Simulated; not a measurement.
# Charge state +2 of H_P in BP (F-43m)

Aim: the structure, spin and electronic states of H_P in BP (F-43m) with charge +2. The model is a cell of 54 host atoms with 1 P taken out and 1 H put in.

Calculated with an electronic-structure code; plane-wave PAW DFT, r2SCAN and PBEsol; relaxation and single points of a defect supercell at fixed charge in a uniform background.

### 1. Set-up

The cell holds 54 atoms: 27 B, 26 P and 1 H. Cell: a = 9.623 Å, b = 9.623 Å, c = 9.623 Å, α = 60.0°, β = 60.0°, γ = 60.0°. It derives from BP (space group F-43m). Nearest the centre at fractional (0.250, 0.583, 0.583): H10 at 0.00 Å, B35 at 1.96 Å, B17 at 1.96 Å, B29 at 1.96 Å, B33 at 1.96 Å, P16 at 3.21 Å, P22 at 3.21 Å, P6 at 3.21 Å. The cell carries charge +2.

Coordinates:

```xyz
54
Lattice="0.0000 6.8048 6.8048 6.8048 0.0000 6.8048 6.8048 6.8048 0.0000" Properties=species:S:1:pos:R:3 pbc="T T T"
B     0.0000    0.0000    0.0000
P     3.4024    3.4024    3.4024
B     2.2683    2.2683    0.0000
P     5.6707    5.6707    3.4024
B     4.5365    4.5365    0.0000
P     7.9389    7.9389    3.4024
B     2.2683    0.0000    2.2683
P     5.6707    3.4024    5.6707
B     4.5365    2.2683    2.2683
H     7.9389    5.6707    5.6707
B     6.8048    4.5365    2.2683
P    10.2072    7.9389    5.6707
B     4.5365    0.0000    4.5365
P     7.9389    3.4024    7.9389
B     6.8048    2.2683    4.5365
P    10.2072    5.6707    7.9389
B     9.0731    4.5365    4.5365
P    12.4755    7.9389    7.9389
B     0.0000    2.2683    2.2683
P     3.4024    5.6707    5.6707
B     2.2683    4.5365    2.2683
P     5.6707    7.9389    5.6707
B     4.5365    6.8048    2.2683
P     7.9389   10.2072    5.6707
B     2.2683    2.2683    4.5365
P     5.6707    5.6707    7.9389
B     4.5365    4.5365    4.5365
P     7.9389    7.9389    7.9389
B     6.8048    6.8048    4.5365
P    10.2072   10.2072    7.9389
B     4.5365    2.2683    6.8048
P     7.9389    5.6707   10.2072
B     6.8048    4.5365    6.8048
P    10.2072    7.9389   10.2072
B     9.0731    6.8048    6.8048
P    12.4755   10.2072   10.2072
B     0.0000    4.5365    4.5365
P     3.4024    7.9389    7.9389
B     2.2683    6.8048    4.5365
P     5.6707   10.2072    7.9389
B     4.5365    9.0731    4.5365
P     7.9389   12.4755    7.9389
B     2.2683    4.5365    6.8048
P     5.6707    7.9389   10.2072
B     4.5365    6.8048    6.8048
P     7.9389   10.2072   10.2072
B     6.8048    9.0731    6.8048
P    10.2072   12.4755   10.2072
B     4.5365    4.5365    9.0731
P     7.9389    7.9389   12.4755
B     6.8048    6.8048    9.0731
P    10.2072   10.2072   12.4755
B     9.0731    9.0731    9.0731
P    12.4755   12.4755   12.4755
```

Known beforehand: the electronic dielectric constant, 9.31, and the static one, 9.42, computed on the host (DFPT, PBEsol, on the r2SCAN cell), and a cell off the functional's own equilibrium shifts the ionic part.

The cell's shortest repeat is 9.6 Å.

### 2. Geometry, r2SCAN

Each atom starts 0.05 Å or so off its site in a random direction: a symmetric start keeps its symmetry, and would miss off-centre moves and Jahn–Teller distortions. Forces are taken on a 2×2×2 shifted mesh. The cell holds 2 electrons fewer than the neutral one, with a uniform background that keeps it neutral on the whole.

File qp2.relax/input.yaml:

```yaml
crystal:
  lattice:
    - [0.0, 2.26826757, 2.26826757]
    - [2.26826757, 0.0, 2.26826757]
    - [2.26826757, 2.26826757, 0.0]
  atoms:
    - { symbol: B, position: [0.0, 0.0, 0.0] }
    - { symbol: P, position: [0.75, 0.75, 0.75] }
  supercell: [3, 3, 3]
  defects: [{ substitution: { at: 9, symbol: H } }]
total_charge: 2
basis:
  ecutwfc: 500
  xc_grid: 2
hamiltonian:
  xc: r2scan
kpoints:
  mp_grid: { grid: [2, 2, 2], shift: [0.5, 0.5, 0.5] }
scf:
  occupations: { method: fixed }
  max_iter: 100
output:
  forces: true
  charged_corrections: { epsilon: 9.31, static_epsilon: 9.42 }
relax:
  f_tol: 0.02
  max_steps: 80
  random_displacement: { amplitude: 0.05, seed: 3560 }
checkpoint:
  write: "../qp2.relax.run"
  compress: false
  write_wavefunctions: true
  write_every: 100000
```

On the command line:

```sh
$ dft run input.yaml --threads 4 --pin off --max-ram 7536MiB --backend cpu --events-out ev --progress --plain --runs-dir out
```

Numbers of over 12 decimals in the logs are rounded to 6 here.

What it wrote:

```text
[... repeated set-up lines and file paths are left out, and long positions are rounded to six places ...]
Engine: dft, aarch64-unknown-linux-gnu
Pseudopotentials: kind: paw
Pseudopotential: B, paw, valence charge 3, recommended cutoff 500 eV (meta_gga), B.paw
Pseudopotential: P, paw, valence charge 5, recommended cutoff 500 eV (meta_gga), P.paw
Pseudopotential: H, paw, valence charge 1, recommended cutoff 500 eV (meta_gga), H.paw
Functional definition: r2SCAN
  parameter k0 = 0.174
  parameter k1 = 0.065
  parameter a1 = 4.9479
  exchange = r2scan_x(k0 = k0, k1 = k1, a1 = a1)
  correlation = r2scan_c
Crystal: 54 atoms, lattice volume = 630.197 Å³
Basis set: ecut = 500 eV, 16049 PW (Γ), exchange–correlation on 144×144×144 points (8 copies of the dense FFT grid, shifted against one another)
Bands: 159, of which v1, the nominal top of the filled ones, is band 105 counted from 1 (104 counted from 0)
Symmetry: 1 space group operations
k-points: 4 of 8 (time reversal used)
Non-local potential: B, projectors of the file, l = 0: 2, l = 1: 2, l = 2: 1
Non-local potential: P, projectors of the file, l = 0: 2, l = 1: 2, l = 2: 2
Non-local potential: H, projectors of the file, l = 0: 2, l = 1: 1
PAW form: soft (Blöchl's): semilocal exchange-correlation on the pseudo side does not see the compensation charge
PAW frozen core: B, regenerated for the run's functional (the file was generated under x = pbe(κ = 0.804, μ = 0.219515), c = pbe(β = 0.066725))
PAW frozen core: P, regenerated for the run's functional (the file was generated under x = pbe(κ = 0.804, μ = 0.219515), c = pbe(β = 0.066725))
PAW one-centre angular grid: B, 302 points (default); XC on 160 Gauss nodes
PAW one-centre angular grid: P, 302 points (default); XC on 160 Gauss nodes
PAW one-centre angular grid: H, 302 points (default); XC on 160 Gauss nodes
Initial density: superposition of atomic densities (neutral atoms scaled as one to the charged cell's electrons: chi_scale 0, normalization atom), corrected by the library's trained network
Initial wavefunctions: pseudopotential atomic-orbital guess
Functional: x = r2scan, c = r2scan; τ floored in thin density (d = 2e-4 eV/Å³)
SCF iter   1: F=—  HF=-24017.935868 eV  |F-HF|=—  |Δ(HF+E_count)|=         —  Δρ=1.21e-2  dr2=3.87e0  dr2_τ=3.25e0  ethr=1.77e-3  ⟨swp⟩=5.0  Hψ=2235  notcnv=0  defer=204
preconditioner: auto → Resta (q_TF=auto, 2.272 Å⁻¹)  ε∞=4.6  [insulator: Δε(μ)=0.846 eV  Ē_g=11.344 eV  n_scr=136 (ndim 8)  ℏωp=21.4 eV  f_vac=0.000  ε∞_Penn≈4.6]
SCF iter   2: F=—  HF=-24018.061977 eV  |F-HF|=—  |Δ(HF+E_count)|=   1.26e-1  Δρ=6.19e-3  dr2=4.40e-1  dr2_τ=1.26e-2  ethr=1.77e-3  ⟨swp⟩=3.5  Hψ=849  notcnv=0  defer=207
SCF iter   3: F=—  HF=-24017.994958 eV  |F-HF|=—  |Δ(HF+E_count)|=   6.70e-2  Δρ=2.36e-3  dr2=3.46e-2  dr2_τ=7.85e-4  ethr=2.09e-4  ⟨swp⟩=3.0  Hψ=738  notcnv=0  defer=208
SCF iter   4: F=—  HF=-24017.995609 eV  |F-HF|=—  |Δ(HF+E_count)|=   6.51e-4  Δρ=4.31e-4  dr2=1.29e-3  dr2_τ=6.43e-5  ethr=1.65e-5  ⟨swp⟩=3.0  Hψ=797  notcnv=0  defer=208
SCF iter   5: F=—  HF=-24017.995841 eV  |F-HF|=—  |Δ(HF+E_count)|=   2.33e-4  Δρ=1.01e-4  dr2=6.40e-5  dr2_τ=3.33e-6  ethr=6.13e-7  ⟨swp⟩=2.0  Hψ=971  notcnv=0  defer=208
SCF iter   6: F=-24017.995877 eV  HF=-24017.995877 eV  |F-HF|=6.16e-7  |Δ(HF+E_count)|=   3.59e-5  Δρ=2.36e-5  dr2=4.48e-6  dr2_τ=2.93e-7  ethr=4.76e-9  ⟨swp⟩=5.0  Hψ=2069  notcnv=0
SCF 1 converged in 6 iterations: F = -24017.995877 eV  dr2 = 4.48e-6
  greatest PAW one-centre occupation: 0.774 electrons in one spin orbital (limit 2), on the P atom at site 13 (counted from 0), in its partial waves of l = 0
relax step   1: F+E_penalty+E_count = -24017.99587661 eV  Δ(F+E_penalty+E_count) = +0.000e0 eV  max|allowed force component| = 1.749e0 eV/Å  Δτ_max = 0.0000 Å  (6 SCF iters, dr2 threshold 1.00e-5 eV, accepted)
[... the SCF cycles and remarks between the steps are left out from here to the last step ...]
relax step   2: F+E_penalty+E_count = -24019.70638862 eV  Δ(F+E_penalty+E_count) = -1.711e0 eV  max|allowed force component| = 1.020e0 eV/Å  Δτ_max = 0.1936 Å  (6 SCF iters, dr2 threshold 1.00e-4 eV, accepted)
relax step   3: F+E_penalty+E_count = -24020.21022253 eV  Δ(F+E_penalty+E_count) = -5.038e-1 eV  max|allowed force component| = 6.594e-1 eV/Å  Δτ_max = 0.1942 Å  (5 SCF iters, dr2 threshold 6.50e-5 eV, accepted)
relax step   4: F+E_penalty+E_count = -24020.53829599 eV  Δ(F+E_penalty+E_count) = -3.281e-1 eV  max|allowed force component| = 9.380e-1 eV/Å  Δτ_max = 0.1979 Å  (5 SCF iters, dr2 threshold 1.00e-4 eV, accepted)
relax step   5: F+E_penalty+E_count = -24020.83038247 eV  Δ(F+E_penalty+E_count) = -2.921e-1 eV  max|allowed force component| = 4.733e-1 eV/Å  Δτ_max = 0.1960 Å  (5 SCF iters, dr2 threshold 1.00e-4 eV, accepted)
relax step   6: F+E_penalty+E_count = -24020.87280823 eV  Δ(F+E_penalty+E_count) = -4.243e-2 eV  max|allowed force component| = 1.107e0 eV/Å  Δτ_max = 0.1950 Å  (5 SCF iters, dr2 threshold 5.70e-5 eV, accepted)
relax step   7: F+E_penalty+E_count = -24020.95655225 eV  Δ(F+E_penalty+E_count) = -8.374e-2 eV  max|allowed force component| = 1.055e-1 eV/Å  Δτ_max = 0.1071 Å  (4 SCF iters, dr2 threshold 1.00e-4 eV, accepted)
relax step   8: F+E_penalty+E_count = -24020.95849438 eV  Δ(F+E_penalty+E_count) = -1.942e-3 eV  max|allowed force component| = 1.181e-2 eV/Å  Δτ_max = 0.0114 Å  (5 SCF iters, dr2 threshold 6.96e-7 eV, accepted)
iter 1 solved again at ethr=3.27e-11 eV; its pass at ethr=3.10e-3 eV (dr2=6.87e-8 eV) is discarded
SCF iter   1: F=—  HF=-24020.958494 eV  |F-HF|=—  |Δ(HF+E_count)|=         —  Δρ=2.53e-6  dr2=6.87e-8  dr2_τ=2.92e-9  ethr=3.27e-11  ⟨swp⟩=1.0  Hψ=1504  notcnv=0  defer=207
SCF iter   2: F=-24020.958494 eV  HF=-24020.958494 eV  |F-HF|=6.09e-9  |Δ(HF+E_count)|=   7.77e-9  Δρ=1.42e-6  dr2=1.92e-8  dr2_τ=3.16e-10  ethr=3.27e-11  ⟨swp⟩=4.0  Hψ=1577  notcnv=0
SCF 9 converged in 2 iterations: F = -24020.958494 eV  dr2 = 1.92e-8
relax step   9: F+E_penalty+E_count = -24020.95849440 eV  Δ(F+E_penalty+E_count) = -2.146e-8 eV  max|allowed force component| = 1.182e-2 eV/Å  Δτ_max = 0.0000 Å  (2 SCF iters, accepted)
NSCF: frozen V_eff on 4 k-points
the band table was solved once a step of the walk had ended and its energy, with any forces and stress, was formed, with the checks that follow a solve (3801 applications of the Hamiltonian). They found nothing against the state; [...]
iter 1 solved again at ethr=9.17e-12 eV; its pass at ethr=3.10e-3 eV (dr2=1.92e-8 eV) is discarded
SCF iter   1: F=—  HF=-24020.958494 eV  |F-HF|=—  |Δ(HF+E_count)|=         —  Δρ=1.42e-6  dr2=1.92e-8  dr2_τ=3.17e-10  ethr=9.17e-12  ⟨swp⟩=1.0  Hψ=1768  notcnv=0
SCF iter   2: F=-24020.958494 eV  HF=-24020.958494 eV  |F-HF|=3.07e-9  |Δ(HF+E_count)|=   4.94e-9  Δρ=9.32e-7  dr2=8.70e-9  dr2_τ=8.58e-11  ethr=9.14e-12  ⟨swp⟩=3.0  Hψ=1233  notcnv=0
SCF 10 converged in 2 iterations: F = -24020.958494 eV  dr2 = 8.70e-9
NSCF: frozen V_eff on 4 k-points
the band table was solved once a step of the walk had ended and its energy, with any forces and stress, was formed, with the checks that follow a solve (2367 applications of the Hamiltonian). They found nothing against the state; [...]
SCF converged after 2 iterations
Free energy (F): -24020.958494 eV
Harris-Foulkes:  -24020.958494 eV  (|F-HF|=3.07e-9)
Internal energy: -24020.958494 eV  (E = F + TS)
E sigma→0 (E₀):  -24020.958494 eV
Fermi energy:    8.472759 eV
--- Per-component energies (eV) ---
  E_band       = 430.235650
  E_kinetic    = 3178.339611
  E_local      = -2018.547304  (includes V_loc(G=0)·N_el)
  E_nonlocal   = 1160.285397
  E_hartree    = 545.064577
  E_xc         = -2384.491272
  E_vxc        = -2830.466587  (∫ρ·V_xc dr)
  E_paw        = -17131.160298  (= ΣΔE_a)
  E_vpaw       = -278.711819  (= ΣTr[D̂ρ^β])
  E_aug_tail   = -0.000470  (compensation charges beyond the density's cutoff)
  E_vtau       = 129.208520  (kinetic-family band-sum trace: ∫τ·v_τ [+ j·A + Jᵃ·Aᵃ] dr)
  E_ewald      = -7367.588904
  E_core_change = -2.859832  (= ΣΔE_core)
  E_smearing   = -0.000000  (= −TS)
  E_closure    = 0.000000  (closes the sum)
  E_deformation_potential = 31.840897  (in the stress; not in F)
  Σ components = -24020.958494   (vs F -24020.958494, Δ=0.00e0)
--- Forces (eV/Å), atoms counted from 1 ---
  atom   1  B     -0.00088811    -0.00007048    -0.00023171
  atom   2  P     -0.00028955    -0.00072003    -0.00091366
  [... 7 atoms left out ...]
  atom  10  H     -0.00925210    -0.00888546    -0.01181531
  [... 1 atom left out ...]
  atom  12  P     -0.00092157    -0.00064440     0.00737534
  [... 3 atoms left out ...]
  atom  16  P     -0.00512513     0.00543946    -0.00243985
  atom  17  B      0.00797615    -0.00407593    -0.00303469
  [... 10 atoms left out ...]
  atom  28  P      0.00515136    -0.00378620    -0.00124268
  atom  29  B     -0.00429373     0.00696362    -0.00302140
  [... 3 atoms left out ...]
  atom  33  B     -0.00466724    -0.00542074     0.00357196
  [... 1 atom left out ...]
  atom  35  B      0.00531072     0.00406320     0.00571858
  [... 12 atoms left out ...]
  atom  48  P      0.00423144     0.00555587    -0.00153386
  [... 3 atoms left out ...]
  atom  52  P      0.00344371    -0.00352095     0.00454412
  [... 2 atoms left out ...]
  max |Σ_I F_I| component: 2.01e-3 eV/Å
--- Charged-cell corrections in eV (Makov–Payne, q = +2.000 e, ε = 9.420) ---
  F (periodic)     = -24020.958494  (uncorrected; the corrections below are reported, never added to it)
  E_corr1          = +1.029939  (monopole, q²α_M/2εL)
  F Makov-Payne    = -24019.928555  (F + E_corr1; no measured alignment; for a localised charge, not one spread in a band: unchecked)
  no potential alignment in this run, which stands beside a crystal: run the host's input off dft write-host-input, and read the two finished runs by dft place-levels (neither reads a slab, a wire or a sheet, whose cell leaves a vacuum)
--- Band table (eV) ---
  k-point 0: bands = ["-7.1558", "-6.1505", "-5.5621", "-5.5619", [... 151 left out ...] "15.0901", "15.5219", "15.5380", "15.5381"]
  k-point 1: bands = ["-6.8240", "-6.4792", "-6.1232", "-5.8735", [... 151 left out ...] "15.3006", "15.3796", "15.3836", "15.5071"]
  [... further k-points left out ...]
--- Relaxed structure (9 steps of the walk, 9 accepted, 0 SCFs on fresh bases) ---
  F+E_penalty+E_count = -24020.95849440 eV   max|allowed force component| = 1.182e-2 eV/Å
  atoms:
    - { symbol: B, position: [-0.001124, 0.000579, 1.0310968388765255e-5] }
    - { symbol: P, position: [0.248879, 0.250434, 0.249846] }
    [... 7 atoms left out ...]
    - { symbol: H, position: [0.280431, 0.615254, 0.614343] }
    [... 1 atom left out ...]
    - { symbol: P, position: [0.248821, 0.583613, 0.915889] }
    [... 3 atoms left out ...]
    - { symbol: P, position: [0.248845, 0.916523, 0.583060] }
    - { symbol: B, position: [-0.045900, 0.682317, 0.681758] }
    [... 10 atoms left out ...]
    - { symbol: P, position: [0.581726, 0.583630, 0.583061] }
    - { symbol: B, position: [0.347542, 0.288874, 0.681766] }
    [... 3 atoms left out ...]
    - { symbol: B, position: [0.347575, 0.682349, 0.288294] }
    [... 1 atom left out ...]
    - { symbol: B, position: [0.333257, 0.668043, 0.667423] }
    [... 12 atoms left out ...]
    - { symbol: P, position: [0.917318, 0.581852, 0.919880] }
    [... 3 atoms left out ...]
    - { symbol: P, position: [0.917362, 0.920436, 0.581305] }
    [... 2 atoms left out ...]
```

The job ended after 2.5 min (4 threads of Arm Neoverse V2, shared host; peak memory 2.9 GiB; 9.7 min of CPU time).

Step by step:

```
step  energy less that of the first step (eV)  largest force component (eV/Å)
   1                                   0.0000                          1.7489
   2                                  -1.7105                          1.0201
   3                                  -2.2143                          0.6594
   4                                  -2.5424                          0.9380
   5                                  -2.8345                          0.4733
   6                                  -2.8769                          1.1067
   7                                  -2.9607                          0.1055
   8                                  -2.9626                          0.0118
   9                                  -2.9626                          0.0118
```

The atoms that moved most (Å, from the sites as typed, ahead of the random displacement, the mean shift of all atoms taken out):

| atom | dx | dy | dz | length |
| --- | --- | --- | --- | --- |
| H10 | 0.420 | 0.420 | 0.422 | 0.729 |
| B29 | -0.208 | 0.201 | -0.208 | 0.356 |
| B33 | -0.208 | -0.208 | 0.202 | 0.356 |
| B17 | 0.201 | -0.208 | -0.208 | 0.356 |
| P46 | -0.037 | -0.011 | -0.011 | 0.040 |
| P4 | -0.011 | -0.037 | -0.011 | 0.040 |
| P8 | -0.011 | -0.011 | -0.037 | 0.040 |
| P26 | -0.007 | 0.029 | 0.004 | 0.030 |

The largest force component ends at 0.0118 eV/Å, within the tolerance of 0.02 eV/Å. The energy fell by 2.96 eV, counted from the randomly displaced start.

Neighbours of H10 at the end:

| atom | distance (Å) |
| --- | --- |
| B35 | 1.247 |
| P16 | 2.632 |
| P28 | 2.632 |
| P12 | 2.633 |
| B33 | 2.654 |
| B17 | 2.656 |
| B29 | 2.656 |
| P14 | 3.293 |
| P26 | 3.293 |
| P52 | 3.294 |
| P22 | 3.294 |
| P48 | 3.296 |
| P6 | 3.296 |

Among the atoms that came to bonding distance: B35–H10 1.25 Å (from 1.96).

(Part 1 of 2 ends here.)

[Logs are printed without paths, hosts, clocks, repeated set-up lines and the standing remarks that a program may print on its own settings, such as how far it seeks lower states.]

[Hosts, paths, dates, database ids (printed as entryN), source tags and the programs' standing remarks are cut or masked in the printed files.]

[A defect's name tells the site on which it was built; relaxed atoms can leave that site.]

[For some hosts the program warned that the k-mesh of the response run may be too coarse for force constants and the static dielectric constant; such warnings are not shown here.]
